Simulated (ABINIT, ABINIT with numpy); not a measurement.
# Zero-point renormalisation of the gap of K2Te by perturbation theory, part 2 of 3

How far do phonons shift the band edges of K2Te, and how fast does the sum over wavevectors converge?

ABINIT 10.8.3; DFT LDA, scalar-relativistic, plane waves, PseudoDojo norm-conserving pseudopotentials.

So far. Step 4 (Phonons and first-order potentials): The ε∞ is isotropic, 3.73. Step 7 (The electron–phonon self-energy, k-mesh 4×4×4, fine …): On the mass shell the zero-point shift moves by +183 meV from the mesh before. The relaxed cell has a = 7.924 Å (conventional setting).

The database entry behind the starting cell differs from later determinations by our own check (0.1 to 0.3 % short, probably kX units), so it need not match the best structure at ambient conditions.

### 8. Self-energy, k-mesh 6×6×6, fine mesh 6×6×6

A denser mesh for the sum, with the potentials interpolated from the coarse one.

The input, eph_q6.abi:

```
# electron-phonon self-energy
optdriver 7
eph_task 4
getddb_filepath "merged_DDB"
getdvdb_filepath "merged_DVDB"
getwfk_filepath "nscf6_27o_WFK"
getpot_filepath "gso_POT"
ddb_ngqpt 2 2 2
eph_ngqpt_fine 6 6 6
eph_stern 1
eph_intmeth 1
zcut 0.01 eV
tmesh 0.0 100.0 9
gw_qprange 0
symsigma 1
eph_frohl_ntheta 12
nfreqsp 241
freqspmax 2.4 eV
prtphdos 0
mixprec 1
boxcutmin 1.1
tolwfr 1.0d-14

# basis, mesh and filling
ecut 41.0
ngkpt 6 6 6
nshiftk 1
shiftk 0.0 0.0 0.0
istwfk *1
occopt 1
nband 27
nstep 100
diemac 9.0
prtebands 0
prtgsr 0

# cell and atoms
acell 3*1.0 Angstrom
rprim 
    -3.962047108 0.0 3.962047108
    0.0 3.962047108 3.962047108
    -3.962047108 3.962047108 0.0
ntypat 2
znucl 19 52
natom 3
typat 1 1 2
xred 
    0.75 0.75 0.75
    0.25 0.25 0.25
    0.0 0.0 0.0
pp_dirpath "./pseudo"
pseudos "K.upf, Te.upf"
```

Command:

```sh
$ OMP_NUM_THREADS=1 mpirun -n 4 abinit eph_q6.abi > eph_q6.log
```

Numbers of over 12 decimals in the logs are rounded to 6 here.

The program printed:

```text
- input  file    -> eph_q6.abi
- output file    -> eph_q6.abo
- root for input  files -> eph_q6i
- root for output files -> eph_q6o

 Symmetries : space group Fm -3 m (#225); Bravais cF (face-center cubic)
================================================================================
 Values of the parameters that define the memory need of the present run
     intxc =       0    ionmov =       0      iscf =       7    lmnmax =       6
     lnmax =       6     mgfft =      36  mpssoang =       3    mqgrid =    3001
[...]
tmesh      0.00000000E+00  1.00000000E+02  9.00000000E+00
            typat      1  1  2
           xangst     -5.9430706620E+00  5.9430706620E+00  5.9430706620E+00
[...]
xcart     -1.1230775898E+01  1.1230775898E+01  1.1230775898E+01
[...]
xred      7.5000000000E-01  7.5000000000E-01  7.5000000000E-01
                       2.5000000000E-01  2.5000000000E-01  2.5000000000E-01
                       0.0000000000E+00  0.0000000000E+00  0.0000000000E+00
             zcut      3.67493222E-04 Hartree
            znucl       19.00000   52.00000

================================================================================
```

It took 68 s on 4 MPI ranks of Arm Neoverse V2, shared host; peak memory 0.2 GiB; 4.5 min of CPU time.

Bands 1 to 17 are filled; E_QP and Z are left blank where the level sits near a pole and the linearised equation fails. Self energy, by row:

| T (K) | k1 | k2 | k3 | band | E_KS (eV) | E_QP (eV) | E_QP - E_KS (eV) | Re Sigma(E_KS) (eV) | Im Sigma(E_KS) (eV) | Z | Fan-Migdal (eV) | Debye-Waller (eV) |
| --- | --- | --- | --- | --- | --- | --- | --- | --- | --- | --- | --- | --- |
| 0 | -0.3333 | 0.3333 | 0 | 17 | 1.266 | - | - | 0.129 | -0.021 | - | -0.037 | 0.167 |
| 0 | -0.3333 | 0.3333 | 0 | 18 | 4.75 | 4.675 | -0.075 | -0.145 | -0.059 | 0.517 | -0.45 | 0.305 |
| 300 | -0.3333 | 0.3333 | 0 | 17 | 1.266 | - | - | 0.257 | -0.218 | - | -0.846 | 1.103 |
| 300 | -0.3333 | 0.3333 | 0 | 18 | 4.75 | - | - | -0.229 | -0.266 | - | -2.113 | 1.883 |
| 600 | -0.3333 | 0.3333 | 0 | 17 | 1.266 | - | - | 0.42 | -0.479 | - | -1.769 | 2.189 |
| 600 | -0.3333 | 0.3333 | 0 | 18 | 4.75 | - | - | -0.334 | -0.523 | - | -4.069 | 3.735 |
| 0 | 0 | 0 | 0 | 15 | 1.163 | - | - | 0.006 | -0.093 | - | -0.114 | 0.12 |
| 0 | 0 | 0 | 0 | 16 | 1.163 | - | - | 0.006 | -0.093 | - | -0.114 | 0.12 |
| 0 | 0 | 0 | 0 | 17 | 1.163 | - | - | 0.006 | -0.093 | - | -0.114 | 0.12 |
| 0 | 0 | 0 | 0 | 18 | 3.412 | 3.334 | -0.078 | -0.079 | 0 | 0.988 | -0.273 | 0.194 |
| 300 | 0 | 0 | 0 | 15 | 1.163 | - | - | -0.098 | -0.235 | - | -0.939 | 0.841 |
| 300 | 0 | 0 | 0 | 16 | 1.163 | - | - | -0.098 | -0.235 | - | -0.939 | 0.841 |
| 300 | 0 | 0 | 0 | 17 | 1.163 | - | - | -0.098 | -0.235 | - | -0.939 | 0.841 |
| 300 | 0 | 0 | 0 | 18 | 3.412 | 3.266 | -0.146 | -0.155 | -0.001 | 0.939 | -1.365 | 1.21 |
| 600 | 0 | 0 | 0 | 15 | 1.163 | - | - | -0.237 | -0.426 | - | -1.908 | 1.671 |
| 600 | 0 | 0 | 0 | 16 | 1.163 | - | - | -0.237 | -0.426 | - | -1.908 | 1.671 |
| 600 | 0 | 0 | 0 | 17 | 1.163 | - | - | -0.237 | -0.426 | - | -1.908 | 1.671 |
| 600 | 0 | 0 | 0 | 18 | 3.412 | 3.191 | -0.221 | -0.249 | -0.001 | 0.887 | -2.65 | 2.4 |

Non-adiabatic Allen-Heine-Cardona theory, fixed cell. The shift of the fundamental gap, on the mass shell by temperature:

| temperature (K) | shift of the fundamental gap, on the mass shell (meV) |
| --- | --- |
| 0 | -208 |
| 100 | -249 |
| 200 | -327 |
| 300 | -412 |
| 400 | -498 |
| 500 | -583 |
| 600 | -669 |
| 700 | -755 |
| 800 | -842 |

On the mass shell the zero-point shift moves by +51 meV from the mesh before. The band edge has moved to another point of the mesh, so part of the change comes from another state.

### 9. The electron–phonon self-energy, k-mesh 8×8×8, fine mesh 8×8×8

A denser mesh for the sum, with the potentials interpolated from the coarse one.

eph_q8.abi, as its differences from eph_q6.abi of step 8:

```diff
@@ -5,6 +5,6 @@
 getdvdb_filepath "merged_DVDB"
-getwfk_filepath "nscf6_27o_WFK"
+getwfk_filepath "nscf8_27o_WFK"
 getpot_filepath "gso_POT"
 ddb_ngqpt 2 2 2
-eph_ngqpt_fine 6 6 6
+eph_ngqpt_fine 8 8 8
 eph_stern 1
@@ -25,3 +25,3 @@
 ecut 41.0
-ngkpt 6 6 6
+ngkpt 8 8 8
 nshiftk 1
```

Command:

```sh
$ OMP_NUM_THREADS=1 mpirun -n 4 abinit eph_q8.abi > eph_q8.log
```

The program printed:

```text
- input  file    -> eph_q8.abi
- output file    -> eph_q8.abo
- root for input  files -> eph_q8i
- root for output files -> eph_q8o

 Symmetries : space group Fm -3 m (#225); Bravais cF (face-center cubic)
================================================================================
 Values of the parameters that define the memory need of the present run
     intxc =       0    ionmov =       0      iscf =       7    lmnmax =       6
     lnmax =       6     mgfft =      36  mpssoang =       3    mqgrid =    3001
[...]
tmesh      0.00000000E+00  1.00000000E+02  9.00000000E+00
            typat      1  1  2
           xangst     -5.9430706620E+00  5.9430706620E+00  5.9430706620E+00
[...]
xcart     -1.1230775898E+01  1.1230775898E+01  1.1230775898E+01
[...]
xred      7.5000000000E-01  7.5000000000E-01  7.5000000000E-01
                       2.5000000000E-01  2.5000000000E-01  2.5000000000E-01
                       0.0000000000E+00  0.0000000000E+00  0.0000000000E+00
             zcut      3.67493222E-04 Hartree
            znucl       19.00000   52.00000

================================================================================
```

Elapsed: 2.1 min, on 4 MPI ranks; peak memory 0.26 GiB; 8.4 min of CPU time.

Bands 1 to 17 are filled; E_QP and Z are left blank where the level sits near a pole and the linearised equation fails. Self energy, by row:

| T (K) | k1 | k2 | k3 | band | E_KS (eV) | E_QP (eV) | E_QP - E_KS (eV) | Re Sigma(E_KS) (eV) | Im Sigma(E_KS) (eV) | Z | Fan-Migdal (eV) | Debye-Waller (eV) |
| --- | --- | --- | --- | --- | --- | --- | --- | --- | --- | --- | --- | --- |
| 0 | -0.375 | 0.375 | 0 | 17 | 1.266 | - | - | 0.12 | -0.025 | - | -0.055 | 0.175 |
| 0 | -0.375 | 0.375 | 0 | 18 | 4.544 | 4.493 | -0.051 | -0.085 | -0.014 | 0.604 | -0.39 | 0.306 |
| 300 | -0.375 | 0.375 | 0 | 17 | 1.266 | - | - | 0.254 | -0.235 | - | -0.925 | 1.179 |
| 300 | -0.375 | 0.375 | 0 | 18 | 4.544 | - | - | -0.208 | -0.08 | - | -2.145 | 1.937 |
| 600 | -0.375 | 0.375 | 0 | 17 | 1.266 | - | - | 0.425 | -0.517 | - | -1.915 | 2.34 |
| 600 | -0.375 | 0.375 | 0 | 18 | 4.544 | - | - | -0.362 | -0.163 | - | -4.205 | 3.843 |
| 0 | 0 | 0 | 0 | 15 | 1.163 | - | - | 0.039 | -0.116 | - | -0.081 | 0.121 |
| 0 | 0 | 0 | 0 | 16 | 1.163 | - | - | 0.039 | -0.116 | - | -0.081 | 0.121 |
| 0 | 0 | 0 | 0 | 17 | 1.163 | - | - | 0.039 | -0.116 | - | -0.081 | 0.121 |
| 0 | 0 | 0 | 0 | 18 | 3.412 | 3.348 | -0.064 | -0.065 | 0 | 0.985 | -0.261 | 0.195 |
| 300 | 0 | 0 | 0 | 15 | 1.163 | - | - | -0.038 | -0.315 | - | -0.905 | 0.868 |
| 300 | 0 | 0 | 0 | 16 | 1.163 | - | - | -0.038 | -0.315 | - | -0.905 | 0.868 |
| 300 | 0 | 0 | 0 | 17 | 1.163 | - | - | -0.038 | -0.315 | - | -0.905 | 0.868 |
| 300 | 0 | 0 | 0 | 18 | 3.412 | 3.277 | -0.135 | -0.145 | -0.001 | 0.927 | -1.392 | 1.246 |
| 600 | 0 | 0 | 0 | 15 | 1.163 | - | - | -0.14 | -0.584 | - | -1.865 | 1.725 |
| 600 | 0 | 0 | 0 | 16 | 1.163 | - | - | -0.14 | -0.584 | - | -1.865 | 1.725 |
| 600 | 0 | 0 | 0 | 17 | 1.163 | - | - | -0.14 | -0.584 | - | -1.865 | 1.725 |
| 600 | 0 | 0 | 0 | 18 | 3.412 | 3.201 | -0.211 | -0.244 | -0.002 | 0.865 | -2.716 | 2.472 |

Non-adiabatic Allen-Heine-Cardona theory, fixed cell. Table of shift of the fundamental gap, on the mass shell by temperature:

| temperature (K) | shift of the fundamental gap, on the mass shell (meV) |
| --- | --- |
| 0 | -185 |
| 100 | -228 |
| 200 | -311 |
| 300 | -399 |
| 400 | -489 |
| 500 | -579 |
| 600 | -669 |
| 700 | -760 |
| 800 | -851 |

On the mass shell the zero-point shift moves by +23 meV from the mesh before. The band edge has moved to another point of the mesh, so part of the change comes from another state.

### 10. The electron–phonon self-energy, k-mesh 12×12×12, fine mesh 12×12×12

A denser mesh for the sum, with the potentials interpolated from the coarse one.

eph_q12.abi, as its differences from eph_q8.abi of step 9:

```diff
@@ -5,6 +5,6 @@
 getdvdb_filepath "merged_DVDB"
-getwfk_filepath "nscf8_27o_WFK"
+getwfk_filepath "nscf12_27o_WFK"
 getpot_filepath "gso_POT"
 ddb_ngqpt 2 2 2
-eph_ngqpt_fine 8 8 8
+eph_ngqpt_fine 12 12 12
 eph_stern 1
@@ -25,3 +25,3 @@
 ecut 41.0
-ngkpt 8 8 8
+ngkpt 12 12 12
 nshiftk 1
```

Command:

```sh
$ OMP_NUM_THREADS=1 mpirun -n 4 abinit eph_q12.abi > eph_q12.log
```

The program printed:

```text
- input  file    -> eph_q12.abi
- output file    -> eph_q12.abo
- root for input  files -> eph_q12i
- root for output files -> eph_q12o

 Symmetries : space group Fm -3 m (#225); Bravais cF (face-center cubic)
================================================================================
 Values of the parameters that define the memory need of the present run
     intxc =       0    ionmov =       0      iscf =       7    lmnmax =       6
     lnmax =       6     mgfft =      36  mpssoang =       3    mqgrid =    3001
[...]
tmesh      0.00000000E+00  1.00000000E+02  9.00000000E+00
            typat      1  1  2
           xangst     -5.9430706620E+00  5.9430706620E+00  5.9430706620E+00
[...]
xcart     -1.1230775898E+01  1.1230775898E+01  1.1230775898E+01
[...]
xred      7.5000000000E-01  7.5000000000E-01  7.5000000000E-01
                       2.5000000000E-01  2.5000000000E-01  2.5000000000E-01
                       0.0000000000E+00  0.0000000000E+00  0.0000000000E+00
             zcut      3.67493222E-04 Hartree
            znucl       19.00000   52.00000

================================================================================
```

Elapsed: 6 min, on 4 MPI ranks; peak memory 0.45 GiB; 24 min of CPU time.

Bands 1 to 17 are filled; E_QP and Z are left blank where the level sits near a pole and the linearised equation fails. Self energy, by row:

| T (K) | k1 | k2 | k3 | band | E_KS (eV) | E_QP (eV) | E_QP - E_KS (eV) | Re Sigma(E_KS) (eV) | Im Sigma(E_KS) (eV) | Z | Fan-Migdal (eV) | Debye-Waller (eV) |
| --- | --- | --- | --- | --- | --- | --- | --- | --- | --- | --- | --- | --- |
| 0 | -0.3333 | 0.3333 | 0 | 17 | 1.266 | - | - | 0.119 | -0.029 | - | -0.05 | 0.168 |
| 0 | -0.3333 | 0.3333 | 0 | 18 | 4.75 | - | - | -0.072 | -0.064 | - | -0.38 | 0.308 |
| 300 | -0.3333 | 0.3333 | 0 | 17 | 1.266 | - | - | 0.25 | -0.259 | - | -0.922 | 1.172 |
| 300 | -0.3333 | 0.3333 | 0 | 18 | 4.75 | - | - | -0.127 | -0.266 | - | -2.123 | 1.996 |
| 600 | -0.3333 | 0.3333 | 0 | 17 | 1.266 | - | - | 0.415 | -0.567 | - | -1.912 | 2.328 |
| 600 | -0.3333 | 0.3333 | 0 | 18 | 4.75 | - | - | -0.196 | -0.521 | - | -4.157 | 3.961 |
| 0 | 0 | 0 | 0 | 15 | 1.163 | - | - | 0.015 | -0.109 | - | -0.106 | 0.121 |
| 0 | 0 | 0 | 0 | 16 | 1.163 | - | - | 0.015 | -0.109 | - | -0.106 | 0.121 |
| 0 | 0 | 0 | 0 | 17 | 1.163 | - | - | 0.015 | -0.109 | - | -0.106 | 0.121 |
| 0 | 0 | 0 | 0 | 18 | 3.412 | 3.361 | -0.051 | -0.053 | 0 | 0.973 | -0.249 | 0.196 |
| 300 | 0 | 0 | 0 | 15 | 1.163 | - | - | -0.068 | -0.284 | - | -0.964 | 0.896 |
| 300 | 0 | 0 | 0 | 16 | 1.163 | - | - | -0.068 | -0.284 | - | -0.964 | 0.896 |
| 300 | 0 | 0 | 0 | 17 | 1.163 | - | - | -0.068 | -0.284 | - | -0.964 | 0.896 |
| 300 | 0 | 0 | 0 | 18 | 3.412 | 3.289 | -0.123 | -0.139 | -0.001 | 0.885 | -1.422 | 1.283 |
| 600 | 0 | 0 | 0 | 15 | 1.163 | - | - | -0.179 | -0.521 | - | -1.959 | 1.78 |
| 600 | 0 | 0 | 0 | 16 | 1.163 | - | - | -0.179 | -0.521 | - | -1.959 | 1.78 |
| 600 | 0 | 0 | 0 | 17 | 1.163 | - | - | -0.179 | -0.521 | - | -1.959 | 1.78 |
| 600 | 0 | 0 | 0 | 18 | 3.412 | 3.216 | -0.196 | -0.246 | -0.003 | 0.794 | -2.793 | 2.546 |

Non-adiabatic Allen-Heine-Cardona theory, fixed cell. Table of shift of the fundamental gap, on the mass shell by temperature:

| temperature (K) | shift of the fundamental gap, on the mass shell (meV) |
| --- | --- |
| 0 | -172 |
| 100 | -216 |
| 200 | -300 |
| 300 | -389 |
| 400 | -479 |
| 500 | -571 |
| 600 | -661 |
| 700 | -753 |
| 800 | -844 |

On the mass shell the zero-point shift moves by +13 meV from the mesh before. The band edge has moved to another point of the mesh, so part of the change comes from another state.

### 11. Self-energy on 12×12×12, no Fröhlich term, k-mesh 12×12×12, fine mesh 12×12×12

eph_q12-nofrohl.abi, as its differences from eph_q12.abi of step 10:

```diff
@@ -15,3 +15,3 @@
 symsigma 1
-eph_frohl_ntheta 12
+eph_frohl_ntheta 0
 nfreqsp 241
```

Command:

```sh
$ OMP_NUM_THREADS=1 mpirun -n 4 abinit eph_q12-nofrohl.abi > eph_q12-nofrohl.log
```

The program printed:

```text
- input  file    -> eph_q12-nofrohl.abi
- output file    -> eph_q12-nofrohl.abo
- root for input  files -> eph_q12-nofrohli
- root for output files -> eph_q12-nofrohlo

 Symmetries : space group Fm -3 m (#225); Bravais cF (face-center cubic)
================================================================================
 Values of the parameters that define the memory need of the present run
     intxc =       0    ionmov =       0      iscf =       7    lmnmax =       6
     lnmax =       6     mgfft =      36  mpssoang =       3    mqgrid =    3001
[...]
tmesh      0.00000000E+00  1.00000000E+02  9.00000000E+00
            typat      1  1  2
           xangst     -5.9430706620E+00  5.9430706620E+00  5.9430706620E+00
[...]
xcart     -1.1230775898E+01  1.1230775898E+01  1.1230775898E+01
[...]
xred      7.5000000000E-01  7.5000000000E-01  7.5000000000E-01
                       2.5000000000E-01  2.5000000000E-01  2.5000000000E-01
                       0.0000000000E+00  0.0000000000E+00  0.0000000000E+00
             zcut      3.67493222E-04 Hartree
            znucl       19.00000   52.00000

================================================================================
```

It took 5.9 min on 4 MPI ranks; peak memory 0.45 GiB.

Numbers from this step:

| Item | Value |
| --- | --- |
| zero-point shift, linearised | -52 meV |
| zero-point shift on the mass shell | -112 meV |
| valence shift | 89 meV, on the mass shell, 0 K |
| conduction shift | -23 meV, on the mass shell, 0 K |
| gap shift at 300 K | -330 meV |

Bands 1 to 17 are filled; E_QP and Z are left blank where the level sits near a pole and the linearised equation fails. Self energy, by row:

| T (K) | k1 | k2 | k3 | band | E_KS (eV) | E_QP (eV) | E_QP - E_KS (eV) | Re Sigma(E_KS) (eV) | Im Sigma(E_KS) (eV) | Z | Fan-Migdal (eV) | Debye-Waller (eV) |
| --- | --- | --- | --- | --- | --- | --- | --- | --- | --- | --- | --- | --- |
| 0 | -0.3333 | 0.3333 | 0 | 17 | 1.266 | - | - | 0.089 | -0.029 | - | -0.079 | 0.168 |
| 0 | -0.3333 | 0.3333 | 0 | 18 | 4.75 | - | - | -0.042 | -0.065 | - | -0.351 | 0.308 |
| 300 | -0.3333 | 0.3333 | 0 | 17 | 1.266 | - | - | 0.22 | -0.259 | - | -0.952 | 1.172 |
| 300 | -0.3333 | 0.3333 | 0 | 18 | 4.75 | - | - | -0.097 | -0.266 | - | -2.094 | 1.996 |
| 600 | -0.3333 | 0.3333 | 0 | 17 | 1.266 | - | - | 0.386 | -0.568 | - | -1.942 | 2.328 |
| 600 | -0.3333 | 0.3333 | 0 | 18 | 4.75 | - | - | -0.166 | -0.521 | - | -4.127 | 3.961 |
| 0 | 0 | 0 | 0 | 15 | 1.163 | - | - | -0.015 | -0.109 | - | -0.136 | 0.121 |
| 0 | 0 | 0 | 0 | 16 | 1.163 | - | - | -0.015 | -0.109 | - | -0.136 | 0.121 |
| 0 | 0 | 0 | 0 | 17 | 1.163 | - | - | -0.015 | -0.109 | - | -0.136 | 0.121 |
| 0 | 0 | 0 | 0 | 18 | 3.412 | 3.389 | -0.023 | -0.023 | 0 | 0.973 | -0.219 | 0.196 |
| 300 | 0 | 0 | 0 | 15 | 1.163 | - | - | -0.098 | -0.284 | - | -0.993 | 0.896 |
| 300 | 0 | 0 | 0 | 16 | 1.163 | - | - | -0.098 | -0.284 | - | -0.993 | 0.896 |
| 300 | 0 | 0 | 0 | 17 | 1.163 | - | - | -0.098 | -0.284 | - | -0.993 | 0.896 |
| 300 | 0 | 0 | 0 | 18 | 3.412 | 3.315 | -0.097 | -0.11 | -0.001 | 0.885 | -1.393 | 1.283 |
| 600 | 0 | 0 | 0 | 15 | 1.163 | - | - | -0.208 | -0.521 | - | -1.988 | 1.78 |
| 600 | 0 | 0 | 0 | 16 | 1.163 | - | - | -0.208 | -0.521 | - | -1.988 | 1.78 |
| 600 | 0 | 0 | 0 | 17 | 1.163 | - | - | -0.208 | -0.521 | - | -1.988 | 1.78 |
| 600 | 0 | 0 | 0 | 18 | 3.412 | 3.24 | -0.172 | -0.217 | -0.003 | 0.794 | -2.763 | 2.546 |

Non-adiabatic Allen-Heine-Cardona theory, fixed cell. The shift of the fundamental gap, on the mass shell by temperature:

| temperature (K) | shift of the fundamental gap, on the mass shell (meV) |
| --- | --- |
| 0 | -112 |
| 100 | -156 |
| 200 | -241 |
| 300 | -330 |
| 400 | -420 |
| 500 | -511 |
| 600 | -603 |
| 700 | -694 |
| 800 | -786 |

This run: without the analytic Froehlich term at the zone centre.

The two runs compared:

| quantity | this run | reference run on the same mesh | difference |
| --- | --- | --- | --- |
| zero-point shift on the mass shell (meV) | -112 | -172 | 60 |
| valence shift (meV, on the mass shell, 0 K) | 89 | 119 | -30 |
| conduction shift (meV, on the mass shell, 0 K) | -23 | -53 | 30 |
| gap shift at 300 K (meV) | -330 | -389 | 59 |

The two runs differ clearly in the conduction shift: -23 meV, on the mass shell, 0 K against -53 meV, on the mass shell, 0 K.

### 12. Convergence with the mesh

This step: DFT LDA, scalar-relativistic, plane waves, PseudoDojo norm-conserving pseudopotentials (ABINIT with numpy post-processing).

Hardware: a CPU of Arm Neoverse V2, shared host.

Fundamental gap on each mesh; potentials interpolated from the coarse mesh. Series, by row:

| mesh of the sum | Kohn-Sham gap (eV) | zero-point shift, linearised quasiparticle equation (meV) | zero-point shift on the mass shell (meV) | the same without the Froehlich term at the zone centre (meV) | shift at 300 K on the mass shell (meV) | CPU time with the phonons (s) |
| --- | --- | --- | --- | --- | --- | --- |
| 2x2x2 | 2.153 | -265 | -442 | -88 | -472 | 3371 |
| 4x4x4 | 2.153 | -166 | -259 | -82 | -384 | 3463 |
| 6x6x6 | 2.146 | -128 | -208 | -90 | -412 | 3761 |
| 8x8x8 | 2.146 | -108 | -185 | -97 | -399 | 4202 |
| 12x12x12 | 2.146 | -89 | -172 | -112 | -389 | 5668 |

### 13. Bands for the sum, n bands 61

The geometry of step 5 again, with the band count changed.

This step: DFT LDA, scalar-relativistic, plane waves, PseudoDojo norm-conserving pseudopotentials (ABINIT 10.8.3).

The input, nscf2_57.abi:

```
# bands on the mesh of the sum
iscf -2
getden_filepath "gso_DEN"
tolwfr 1.0d-16
nbdbuf 4
prtwf 1

# basis, mesh and filling
ecut 41.0
ngkpt 2 2 2
nshiftk 1
shiftk 0.0 0.0 0.0
istwfk *1
occopt 1
nband 61
nstep 100
diemac 9.0
prtebands 0
prtgsr 0

# cell and atoms
acell 3*1.0 Angstrom
rprim 
    -3.962047108 0.0 3.962047108
    0.0 3.962047108 3.962047108
    -3.962047108 3.962047108 0.0
ntypat 2
znucl 19 52
natom 3
typat 1 1 2
xred 
    0.75 0.75 0.75
    0.25 0.25 0.25
    0.0 0.0 0.0
pp_dirpath "./pseudo"
pseudos "K.upf, Te.upf"
```

Command:

```sh
$ OMP_NUM_THREADS=1 mpirun -n 4 abinit nscf2_57.abi > nscf2_57.log
```

The program printed:

```text
- input  file    -> nscf2_57.abi
- output file    -> nscf2_57.abo
- root for input  files -> nscf2_57i
- root for output files -> nscf2_57o

 Symmetries : space group Fm -3 m (#225); Bravais cF (face-center cubic)
================================================================================
 Values of the parameters that define the memory need of the present run
     intxc =       0    ionmov =       0      iscf =      -2    lmnmax =       6
     lnmax =       6     mgfft =      64  mpssoang =       3    mqgrid =    3001
[...]
[...]
           tolwfr      1.00000000E-16
            typat      1  1  2
              wtk        0.12500    0.50000    0.37500
           xangst     -5.9430706620E+00  5.9430706620E+00  5.9430706620E+00
[...]
xcart     -1.1230775898E+01  1.1230775898E+01  1.1230775898E+01
[...]
xred      7.5000000000E-01  7.5000000000E-01  7.5000000000E-01
                       2.5000000000E-01  2.5000000000E-01  2.5000000000E-01
                       0.0000000000E+00  0.0000000000E+00  0.0000000000E+00
            znucl       19.00000   52.00000

================================================================================
```

Run time: 61 s. Hardware: 4 MPI ranks; peak memory 0.11 GiB; 4.1 min of CPU time.

[end of part 2 of 3]

[Launcher and loader lines and one remark on files are left out of these logs.]

[Logs are printed without paths, hosts, clocks, repeated set-up lines and the standing remarks that a program may print on its own settings, such as how far it seeks lower states.]

[Hosts, paths, dates, database ids (printed as entryN), source tags and the programs' standing remarks are cut or masked in the printed files.]
